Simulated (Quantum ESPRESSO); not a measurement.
# BaMn2P2: orders under biaxial strain

How does biaxial strain change the magnetic state of BaMn2P2?

Main program and level: Quantum ESPRESSO 7.5; PBE; plane waves with GBRV 1.5 PBE potentials, no spin-orbit coupling.

### Step 1. Set-up

The structure is tetragonal, space group I4/mmm (No. 139). Conventional cell: a = 4.037 Å, b = 4.037 Å, c = 13.061 Å, α = 90.00°, β = 90.00°, γ = 90.00°. Nearest to Ba lie 8 P at 3.41 Å. Mn has 4 P at 2.46 Å nearest. Nearest to P lie 4 Mn at 2.46 Å and 4 Ba at 3.41 Å. Farther neighbours are not listed.

As a file:

```cif
data_structure
_symmetry_space_group_name_H-M 'I4/mmm'
_symmetry_Int_Tables_number 139
_cell_length_a 4.0370
_cell_length_b 4.0370
_cell_length_c 13.0610
_cell_angle_alpha 90.000
_cell_angle_beta 90.000
_cell_angle_gamma 90.000
_cell_volume 212.86
loop_
_atom_site_label
_atom_site_type_symbol
_atom_site_symmetry_multiplicity
_atom_site_Wyckoff_symbol
_atom_site_fract_x
_atom_site_fract_y
_atom_site_fract_z
_atom_site_occupancy
Ba1 Ba 2 a 0.00000 0.00000 0.00000 1
Mn1 Mn 4 d 0.00000 0.50000 0.25000 1
P1 P 4 e 0.00000 0.00000 0.35700 1
```

The cell comes from the Crystallography Open Database.

### Step 2. Biaxial 0.96, ferro ++

Lengths in the Cartesian xy plane scale by the factor; z is kept. Atoms keep their fractional places. Seeded atoms are those given a starting moment.

The input, pw.in:

```
&CONTROL
  calculation = 'scf'
  prefix = 'pwscf'
  outdir = './tmp'
  pseudo_dir = './pseudo'
  disk_io = 'nowf'
  tprnfor = .true.
  tstress = .true.
/
&SYSTEM
  ibrav = 0
  nat = 5
  ntyp = 3
  ecutwfc = 40
  ecutrho = 280
  nbnd = 38
  occupations = 'smearing'
  smearing = 'fd'
  degauss = 0.00367493
  nspin = 2
  starting_magnetization(1) = 0
  starting_magnetization(2) = 0.2333
  starting_magnetization(3) = 0
/
&ELECTRONS
  conv_thr = 1d-08
  electron_maxstep = 150
  mixing_beta = 0.3
/
ATOMIC_SPECIES
Ba    137.3270 ba_pbe_v1.uspp.F.UPF
Mn     54.9380 mn_pbe_v1.5.uspp.F.UPF
P      30.9738 p_pbe_v1.5.uspp.F.UPF
CELL_PARAMETERS bohr
  -3.6618356953    3.6618356953   12.3408564569
   3.6618356953   -3.6618356953   12.3408564569
   3.6618356953    3.6618356953  -12.3408564569
ATOMIC_POSITIONS crystal
Ba      0.0000000000    0.0000000000    0.0000000000
Mn      0.7500000000    0.2500000000    0.5000000000
Mn      0.2500000000    0.7500000000    0.5000000000
P       0.3570000000    0.3570000000    0.0000000000
P       0.6430000000    0.6430000000    0.0000000000
K_POINTS automatic
10 10 10 0 0 0
```

Run with:

```bash
$ OMP_NUM_THREADS=1 mpirun -n 4 pw.x -nk 4 -in pw.in > pw.out
```

The log of the run:

```text
Program PWSCF v.7.5 starts

     Message from routine setup:
     using ibrav=0 with symmetry is DISCOURAGED, use correct ibrav instead

     K-points division:     npool     =       4
     Subspace diagonalization in iterative solution of the eigenvalue problem:

     bravais-lattice index     =            0
     lattice parameter (alat)  =      13.3834  a.u.
     unit-cell volume          =     661.9162 (a.u.)^3
     number of atoms/cell      =            5
     number of atomic types    =            3
     number of electrons       =        50.00
     number of Kohn-Sham states=           38
     kinetic-energy cutoff     =      40.0000  Ry
     charge density cutoff     =     280.0000  Ry
     scf convergence threshold =      1.0E-08
     mixing beta               =       0.3000
     number of iterations used =            8  plain     mixing
     Exchange-correlation=  SLA  PW   PBX  PBC
                           (   1   4   3   4   0   0   0)

     celldm(1)=  13.383378  celldm(2)=   0.000000  celldm(3)=   0.000000
     celldm(4)=   0.000000  celldm(5)=   0.000000  celldm(6)=   0.000000

     crystal axes: (cart. coord. in units of alat)
               a(1) = (  -0.273611   0.273611   0.922103 )
               a(2) = (   0.273611  -0.273611   0.922103 )
               a(3) = (   0.273611   0.273611  -0.922103 )

     reciprocal axes: (cart. coord. in units 2 pi/alat)
               b(1) = (  0.000000  1.827414  0.542239 )
               b(2) = (  1.827414  0.000000  0.542239 )
               b(3) = (  1.827414  1.827414  0.000000 )

     PseudoPot. # 1 for Ba read from file:
     ba_pbe_v1.uspp.F.UPF
     Pseudo is Ultrasoft + core correction, Zval = 10.0

     PseudoPot. # 2 for Mn read from file:
     mn_pbe_v1.5.uspp.F.UPF
     Pseudo is Ultrasoft + core correction, Zval = 15.0

     PseudoPot. # 3 for P  read from file:
     p_pbe_v1.5.uspp.F.UPF
     Pseudo is Ultrasoft + core correction, Zval =  5.0

     atomic species   valence    mass     pseudopotential
     Ba               10.00   137.32700     Ba( 1.00)
     Mn               15.00    54.93800     Mn( 1.00)
     P                 5.00    30.97380     P ( 1.00)

     Starting magnetic structure
     atomic species   magnetization
     Ba              0.000
     Mn              0.233
     P               0.000

     16 Sym. Ops., with inversion, found

   Cartesian axes

     site n.     atom                  positions (alat units)
         1        Ba     tau(   1) = (   0.0000000   0.0000000   0.0000000  )
         2        Mn     tau(   2) = (   0.0000000   0.2736107   0.4610516  )
         3        Mn     tau(   3) = (   0.2736107   0.0000000   0.4610516  )
         4        P      tau(   4) = (   0.0000000  -0.0000000   0.6583817  )
         5        P      tau(   5) = (  -0.0000000  -0.0000000   1.1858247  )

     number of k points=   102  Fermi-Dirac smearing, width (Ry)=  0.0037

     Number of k-points >= 100: set verbosity='high' to print them.

     Dense  grid:    52505 G-vectors     FFT dimensions: (  72,  72,  72)

     Smooth grid:    22589 G-vectors     FFT dimensions: (  54,  54,  54)

     Check: negative core charge=   -0.000026
     Generating pointlists ...
     new r_m :   0.1932 (alat units)  2.5851 (a.u.) for type    1
     new r_m :   0.1392 (alat units)  1.8624 (a.u.) for type    2
     new r_m :   0.1392 (alat units)  1.8624 (a.u.) for type    3

     Initial potential from superposition of free atoms

     starting charge      48.9845, renormalised to      50.0000

     negative rho (up, down):  4.815E-02 4.817E-02
     Starting wfcs are   47 randomized atomic wfcs

     Self-consistent Calculation

     iteration #  1     ecut=    40.00 Ry     beta= 0.30
     Davidson diagonalization with overlap
     ethr =  1.00E-02,  avg # of iterations =  4.3

     negative rho (up, down):  4.612E-02 4.616E-02

     total energy              =    -523.46671931 Ry
     estimated scf accuracy    <       1.91764501 Ry

     total magnetization       =     4.83 Bohr mag/cell
     absolute magnetization    =     5.22 Bohr mag/cell

     iteration #  2     ecut=    40.00 Ry     beta= 0.30
     Davidson diagonalization with overlap
     ethr =  3.84E-03,  avg # of iterations =  2.4

     negative rho (up, down):  4.574E-02 4.581E-02

     total energy              =    -523.52603110 Ry
     estimated scf accuracy    <       3.86403844 Ry

     total magnetization       =     3.93 Bohr mag/cell
     absolute magnetization    =     4.76 Bohr mag/cell

     [... further iterations left out ...]

     iteration # 14     ecut=    40.00 Ry     beta= 0.30
     Davidson diagonalization with overlap
     ethr =  2.18E-10,  avg # of iterations =  3.0

     negative rho (up, down):  4.265E-02 4.253E-02

     total energy              =    -523.99683556 Ry
     estimated scf accuracy    <       0.00000004 Ry

     total magnetization       =     3.89 Bohr mag/cell
     absolute magnetization    =     4.57 Bohr mag/cell

     iteration # 15     ecut=    40.00 Ry     beta= 0.30
     Davidson diagonalization with overlap
     ethr =  8.55E-11,  avg # of iterations =  2.4

     negative rho (up, down):  4.265E-02 4.253E-02

     Magnetic moment per site  (integrated on atomic sphere of radius R)
     atom   1 (R=0.193)  charge=  7.8119  magn= -0.0185
     atom   2 (R=0.139)  charge= 13.0480  magn=  1.9634
     atom   3 (R=0.139)  charge= 13.0480  magn=  1.9634
     atom   4 (R=0.139)  charge=  2.9292  magn= -0.0952
     atom   5 (R=0.139)  charge=  2.9292  magn= -0.0952

     End of self-consistent calculation

     Number of k-points >= 100: set verbosity='high' to print the bands.

     the Fermi energy is    11.3119 ev

!    total energy              =    -523.99683569 Ry
     estimated scf accuracy    <          6.7E-09 Ry
     smearing contrib. (-TS)   =      -0.00238602 Ry
     internal energy E=F+TS    =    -523.99444967 Ry

     The total energy is F=E-TS. E is the sum of the following terms:
     one-electron contribution =    -367.09986067 Ry
     hartree contribution      =     203.98976075 Ry
     xc contribution           =     -92.76432820 Ry
     ewald contribution        =    -268.12002156 Ry

     total magnetization       =     3.89 Bohr mag/cell
     absolute magnetization    =     4.57 Bohr mag/cell

     convergence has been achieved in  15 iterations

     negative rho (up, down):  4.265E-02 4.253E-02

     Forces acting on atoms (cartesian axes, Ry/au):

     atom    1 type  1   force =    -0.00000000   -0.00000000   -0.00000000
     atom    2 type  2   force =     0.00000000    0.00000000    0.00000000
     atom    3 type  2   force =    -0.00000000   -0.00000000   -0.00000000
     atom    4 type  3   force =    -0.00000000   -0.00000000   -0.05454512
     atom    5 type  3   force =     0.00000000    0.00000000    0.05454512

     Total force =     0.077138     Total SCF correction =     0.000071

     Computing stress (Cartesian axis) and pressure

     negative rho (up, down):  4.265E-02 4.253E-02
          total   stress  (Ry/bohr**3)                   (kbar)     P=      -61.82
  -0.00044271  -0.00000000  -0.00000000          -65.13       -0.00       -0.00
  -0.00000000  -0.00044271  -0.00000000           -0.00      -65.13       -0.00
  -0.00000000  -0.00000000  -0.00037528           -0.00       -0.00      -55.21

=------------------------------------------------------------------------------=
   JOB DONE.
=------------------------------------------------------------------------------=
```

It took 7.5 min on 4 MPI ranks of Arm Neoverse V1, shared host; peak memory 1.1 GiB; 30 min of CPU time.

Spin moment in the atom's sphere by atom:

| atom | spin moment in the atom's sphere (μB) |
| --- | --- |
| Ba1 | -0.02 |
| Mn2 | 1.96 |
| Mn3 | 1.96 |
| P4 | -0.10 |
| P5 | -0.10 |

Numbers from this step:

| Property | Result |
| --- | --- |
| smearing term TS | 0.03246 eV |
| pressure | -6.182 GPa |
| magnetization | 3.887 μB |
| absolute magnetization | 4.571 μB |
| final state | ferromagnetic |

### Step 3. Biaxial 0.96, antiferro +-

pw.in: that of step 2 with these lines changed.

```diff
@@ -12,6 +12,6 @@
   nat = 5
-  ntyp = 3
+  ntyp = 4
   ecutwfc = 40
   ecutrho = 280
-  nbnd = 38
+  nbnd = 34
   occupations = 'smearing'
@@ -22,3 +22,4 @@
   starting_magnetization(2) = 0.2333
-  starting_magnetization(3) = 0
+  starting_magnetization(3) = -0.2333
+  starting_magnetization(4) = 0
 /
@@ -31,3 +32,4 @@
 Ba    137.3270 ba_pbe_v1.uspp.F.UPF
-Mn     54.9380 mn_pbe_v1.5.uspp.F.UPF
+Mn1    54.9380 mn_pbe_v1.5.uspp.F.UPF
+Mn2    54.9380 mn_pbe_v1.5.uspp.F.UPF
 P      30.9738 p_pbe_v1.5.uspp.F.UPF
@@ -39,4 +41,4 @@
 Ba      0.0000000000    0.0000000000    0.0000000000
-Mn      0.7500000000    0.2500000000    0.5000000000
-Mn      0.2500000000    0.7500000000    0.5000000000
+Mn1     0.7500000000    0.2500000000    0.5000000000
+Mn2     0.2500000000    0.7500000000    0.5000000000
 P       0.3570000000    0.3570000000    0.0000000000
```

The log of the run:

```text
     [... lines left out ...]
Program PWSCF v.7.5 starts
     [... lines left out ...]
     number of atoms/cell      =            5
     [... lines left out ...]
     number of electrons       =        50.00
     number of Kohn-Sham states=           34
     kinetic-energy cutoff     =      40.0000  Ry
     charge density cutoff     =     280.0000  Ry
     scf convergence threshold =      1.0E-08
     [... lines left out ...]
      8 Sym. Ops. (no inversion) found
     [... lines left out ...]
     number of k points=   102  Fermi-Dirac smearing, width (Ry)=  0.0037
     [... lines left out ...]
     iteration # 15     ecut=    40.00 Ry     beta= 0.30
     [... lines left out ...]
     Magnetic moment per site  (integrated on atomic sphere of radius R)
     atom   1 (R=0.193)  charge=  7.8024  magn= -0.0000
     atom   2 (R=0.139)  charge= 13.0369  magn=  2.9736
     atom   3 (R=0.139)  charge= 13.0368  magn= -2.9736
     atom   4 (R=0.139)  charge=  2.9704  magn=  0.0000
     atom   5 (R=0.139)  charge=  2.9704  magn=  0.0000
     [... lines left out ...]
     the Fermi energy is    11.5471 ev
!    total energy              =    -524.02130797 Ry
     estimated scf accuracy    <          8.6E-09 Ry
     smearing contrib. (-TS)   =      -0.00077571 Ry
     [... lines left out ...]
     total magnetization       =    -0.00 Bohr mag/cell
     absolute magnetization    =     6.86 Bohr mag/cell
     convergence has been achieved in  15 iterations
     [... lines left out ...]
     Total force =     0.033989     Total SCF correction =     0.000031
     [... lines left out ...]
          total   stress  (Ry/bohr**3)                   (kbar)     P=        9.74
     [... lines left out ...]
```

Elapsed: 6.8 min, on 4 MPI ranks; peak memory 1.1 GiB.

Spin moment in the atom's sphere by atom:

```
atom  spin moment in the atom's sphere (μB)
 Ba1                                   0.00
 Mn2                                   2.97
 Mn3                                  -2.97
  P4                                   0.00
  P5                                   0.00
```

This step gave:

| Property | Result |
| --- | --- |
| smearing term TS | 0.01055 eV |
| pressure | 0.9744 GPa |
| magnetization | 0 μB |
| absolute magnetization | 6.859 μB |
| final state | antiferromagnetic |

### Step 4. Biaxial 0.96, no spin polarisation

The input, pw.in:

```
&CONTROL
  calculation = 'scf'
  prefix = 'pwscf'
  outdir = './tmp'
  pseudo_dir = './pseudo'
  disk_io = 'nowf'
  tprnfor = .true.
  tstress = .true.
/
&SYSTEM
  ibrav = 0
  nat = 5
  ntyp = 3
  ecutwfc = 40
  ecutrho = 280
  nbnd = 34
  occupations = 'smearing'
  smearing = 'fd'
  degauss = 0.00367493
/
&ELECTRONS
  conv_thr = 1d-08
  electron_maxstep = 150
  mixing_beta = 0.3
/
ATOMIC_SPECIES
Ba    137.3270 ba_pbe_v1.uspp.F.UPF
Mn     54.9380 mn_pbe_v1.5.uspp.F.UPF
P      30.9738 p_pbe_v1.5.uspp.F.UPF
CELL_PARAMETERS bohr
  -3.6618356953    3.6618356953   12.3408564569
   3.6618356953   -3.6618356953   12.3408564569
   3.6618356953    3.6618356953  -12.3408564569
ATOMIC_POSITIONS crystal
Ba      0.0000000000    0.0000000000    0.0000000000
Mn      0.7500000000    0.2500000000    0.5000000000
Mn      0.2500000000    0.7500000000    0.5000000000
P       0.3570000000    0.3570000000    0.0000000000
P       0.6430000000    0.6430000000    0.0000000000
K_POINTS automatic
10 10 10 0 0 0
```

The log of the run:

```text
     [... lines left out ...]
Program PWSCF v.7.5 starts
     [... lines left out ...]
     number of atoms/cell      =            5
     [... lines left out ...]
     number of electrons       =        50.00
     number of Kohn-Sham states=           34
     kinetic-energy cutoff     =      40.0000  Ry
     charge density cutoff     =     280.0000  Ry
     scf convergence threshold =      1.0E-08
     [... lines left out ...]
     16 Sym. Ops., with inversion, found
     [... lines left out ...]
     number of k points=   102  Fermi-Dirac smearing, width (Ry)=  0.0037
     [... lines left out ...]
     iteration # 13     ecut=    40.00 Ry     beta= 0.30
     [... lines left out ...]
     the Fermi energy is    11.1742 ev
!    total energy              =    -523.95448995 Ry
     estimated scf accuracy    <          1.9E-09 Ry
     smearing contrib. (-TS)   =      -0.00476177 Ry
     [... lines left out ...]
     convergence has been achieved in  13 iterations
     [... lines left out ...]
     Total force =     0.123571     Total SCF correction =     0.000002
     [... lines left out ...]
          total   stress  (Ry/bohr**3)                   (kbar)     P=      -99.05
     [... lines left out ...]
```

Run time: 3.3 min. Hardware: 4 MPI ranks; peak memory 0.74 GiB.

This step gave:

| Property | Result |
| --- | --- |
| smearing term TS | 0.06479 eV |
| pressure | -9.905 GPa |
| final state | non-magnetic (no spin polarisation) |

### Step 5. Biaxial 1.02, no spin polarisation

pw.in: that of step 4 with these lines changed.

```diff
@@ -30,5 +30,5 @@
 CELL_PARAMETERS bohr
-  -3.6618356953    3.6618356953   12.3408564569
-   3.6618356953   -3.6618356953   12.3408564569
-   3.6618356953    3.6618356953  -12.3408564569
+  -3.8907004262    3.8907004262   12.3408564569
+   3.8907004262   -3.8907004262   12.3408564569
+   3.8907004262    3.8907004262  -12.3408564569
 ATOMIC_POSITIONS crystal
```

The log of the run:

```text
     [... lines left out ...]
Program PWSCF v.7.5 starts
     [... lines left out ...]
     number of atoms/cell      =            5
     [... lines left out ...]
     number of electrons       =        50.00
     number of Kohn-Sham states=           34
     kinetic-energy cutoff     =      40.0000  Ry
     charge density cutoff     =     280.0000  Ry
     scf convergence threshold =      1.0E-08
     [... lines left out ...]
     16 Sym. Ops., with inversion, found
     [... lines left out ...]
     number of k points=   102  Fermi-Dirac smearing, width (Ry)=  0.0037
     [... lines left out ...]
     iteration #  8     ecut=    40.00 Ry     beta= 0.30
     [... lines left out ...]
[key lines of the parts left out:]
total energy              =    -523.87115809 Ry
```

Wall time 1.9 min (4 MPI ranks); peak memory 0.72 GiB.

Residual by cycle:

cycle, log10 residual and a bar from the least value:
```
        1        1.5 ##########################
        2        2.1 ##############################
        3        0.5 #####################
        4       -1.0 #############
        5       -1.6 #########
        6       -2.1 ######
        7       -3.3
```

The run was cut off at its time limit.

After 7 cycles the residual stands at 5.4e-4.

### Step 6. The series

The runs not shown differ from these in the moved quantity alone.

States, by row:

```csv
biaxial,ferro ++,antiferro +-,no spin polarisation
0.96,ferromagnetic,antiferromagnetic,non-magnetic
0.98,ferromagnetic,antiferromagnetic,non-magnetic
1,ferromagnetic,antiferromagnetic,-
1.02,-,-,-
1.04,-,-,-
```

Largest site moment against biaxial:

```
biaxial (factor)  ferro ++ (μB)  antiferro +- (μB)
          0.9600           1.96               2.97
          0.9800           2.10               3.16
          1.0000           2.76               3.32
          1.0200              -                  -
          1.0400              -                  -
```

Table of energy less that of the parallel start by biaxial; values in meV a seeded atom:

| biaxial (factor) | antiferro +- | no spin polarisation |
| --- | --- | --- |
| 0.9600 | -166 | 288 |
| 0.9800 | -277 | 335 |
| 1.0000 | -382 | - |
| 1.0200 | - | - |
| 1.0400 | - | - |

The energy over the lowest by biaxial; values in meV an atom:

```
biaxial (factor)  ferro ++  antiferro +-  no spin polarisation
          0.9600      69.2          2.58                   184
          0.9800       111             0                   245
          1.0000       165          12.0                     -
          1.0200         -             -                     -
          1.0400         -             -                     -
```

### Step 7. Outcome

```
moment, parallel start       : 1.96 to 2.76 μB
states met from these starts : antiferromagnetic and ferromagnetic
```

**Reading.** The moment of the parallel start goes from 1.96 μB at 0.96 to 2.76 μB at 1. The net moment of the cell goes from 3.89 to 5.70 μB. The radius of the spheres follows the nearest distance, so part of the change of the site moments is the spheres'. The largest moment of the start antiferro +- lies between 2.97 and 3.32 μB. Dashes mark runs that did not finish or were not started for lack of time. The start antiferro +- lies under the parallel one at every finished point, by 166 to 382 meV a seeded atom.

[Logs and program files are shortened in this print: banners, set-up blocks, solver, clock and traceback lines can be left out without a mark of their own.]

[Logs are printed without paths, hosts, clocks, repeated set-up lines and the standing remarks that a program may print on its own settings, such as how far it seeks lower states.]

[Hosts, paths, dates, database ids (printed as entryN), source tags and the programs' standing remarks are cut or masked in the printed files.]

[Where a cell is said to come from a database of computed structures, the database is the Materials Project.]
